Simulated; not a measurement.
# EuNbO3: which shell does photoemission see at 21.2 and 100 eV? (LDA)

The valence band of EuNbO3 mixes several shells. Work out by hand which one leads the spectrum's area at each photon energy.

Filled states come from the projected DOS of the program (LDA+U, plane waves); cross sections σ and asymmetry parameters β are those of free atoms in a Dirac–Hartree–Slater calculation. A shell's area is states × σ × angular factor, which is 1 − β·P₂(cos θ)/2 for unpolarised light, with θ = 54.7° from the beam and P₂ = 0.001.

**At 21.2 eV** (states counted from 11.2 eV below the zero; other shells add 4.3 to the products' sum of 116):

| shell | filled states a cell | cross section (Mb an electron) | β | angular factor | product | share by hand (%) | share in the simulated spectrum (%) |
| --- | --- | --- | --- | --- | --- | --- | --- |
| Eu 4f | 14.00 | 0.206 | 1.53 | 1.00 | 2.88 | 2 | 2 |
| Nb 4d | 6.02 | 5.05 | 0.44 | 1.00 | 30.4 | 26 | 26 |
| O 2s | 0.26 | 0 | 0.00 | 1.00 | 0 | 0 | 0 |
| O 2p | 28.71 | 2.73 | 0.81 | 1.00 | 78.2 | 68 | 68 |

**At 100 eV** (states counted from 22.8 eV below the zero; other shells add 0.73 to the products' sum of 22.8):

| shell | filled states a cell | cross section (Mb an electron) | β | angular factor | product | share by hand (%) | share in the simulated spectrum (%) |
| --- | --- | --- | --- | --- | --- | --- | --- |
| Eu 4f | 14.01 | 0.796 | 0.38 | 1.00 | 11.2 | 49 | 49 |
| Nb 4d | 7.01 | 0.0226 | -0.73 | 1.00 | 0.159 | 1 | 1 |
| O 2s | 9.84 | 0.263 | 2.00 | 1.00 | 2.58 | 11 | 11 |
| O 2p | 28.86 | 0.285 | 1.50 | 1.00 | 8.22 | 36 | 36 |

O 2p leads at 21.2 eV and Eu 4f at 100 eV. Between the two energies σ of O 2p changes by a factor 0.10 and that of Eu 4f by 3.9, so their ratio moves 37-fold in favour of the second. The simulated spectrum uses the same rule on the energy-resolved DOS, so the two share columns agree within a few points.

Only crystals where the two columns agree within 4 points and the lead is clear are worked in this form. Free-atom cross sections ignore the solid's final states, no escape depth or background enters, and the count of states a shell hangs on the projection.

Run time: 19 s on 4 threads of AMD EPYC 9R45 (Zen 5), shared host (SCF, states at listed k-points, bands and DOS, LDA+U, spin-polarised, EuNbO3, 10 atoms, k-mesh 6×6×6, cutoff 420 eV, dense mesh 10×10×10).
